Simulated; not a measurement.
Entries from a set of simulations; values are calculated unless marked as measured.

## Lattice dynamics of Sb (Pm-3m, 1 atom in the cell)

The structure is cubic, space group Pm-3m (No. 221). Conventional cell: a = 3.059 Å, b = 3.059 Å, c = 3.059 Å, α = 90.00°, β = 90.00°, γ = 90.00°. Sb has 6 Sb at 3.06 Å nearest.

| Item | Value |
| --- | --- |
| method | DFT PBEsol, scalar-relativistic, plane waves, PAW |
| program | unnamed code |
| settings of one run | cutoff 420 eV, 16×16×16 k-mesh, 4×4×4 q-mesh, Methfessel-Paxton occupations, smearing width 0.15 eV |
| cost | 5 runs, 3.4 min in all on 4 threads of Arm Neoverse V2, shared host (the runs of this entry) |
| notes | This is not the structure that Sb takes at ambient pressure and room temperature (space group No. 166); it is a model or a phase of other conditions. The program’s warnings: eigensolver not converged and vibrations at or below zero. With no gap, or one that is small against the smearing, the frequencies hang on the k mesh and the smearing, most of all near Kohn anomalies. Spin-orbit coupling is left out, which can matter for the heavy elements here. A phonon run warned that its eigensolver left some bands unconverged in a pass. These are harmonic frequencies at zero temperature: anharmonic shifts, linewidths and thermal expansion are left out. |
| space group after relaxation (within 0.01 Å) | Pm-3m |
| volume per atom | 28.6 Å³ |
| electronic character | no gap on this mesh |
| lowest mode on the q mesh (acoustic modes at Γ apart) | -102 cm⁻¹ |
| highest frequency on the path or at a solved wavevector | 131 cm⁻¹ |
| imaginary modes on the 4×4×4 q mesh | yes |

Modes are clearly imaginary (beyond 10i cm⁻¹) at 1 of the 10 irreducible wavevectors, most at q = (-0.5, -0.5, -0.5) (101.7i cm⁻¹), so this structure is not a minimum of the energy. With no gap, or one that is small against the smearing, the frequencies hang on the k mesh and the smearing, most of all near Kohn anomalies.

[Hosts, paths, dates, database ids (printed as entryN), source tags and the programs' standing remarks are cut or masked in the printed files.]
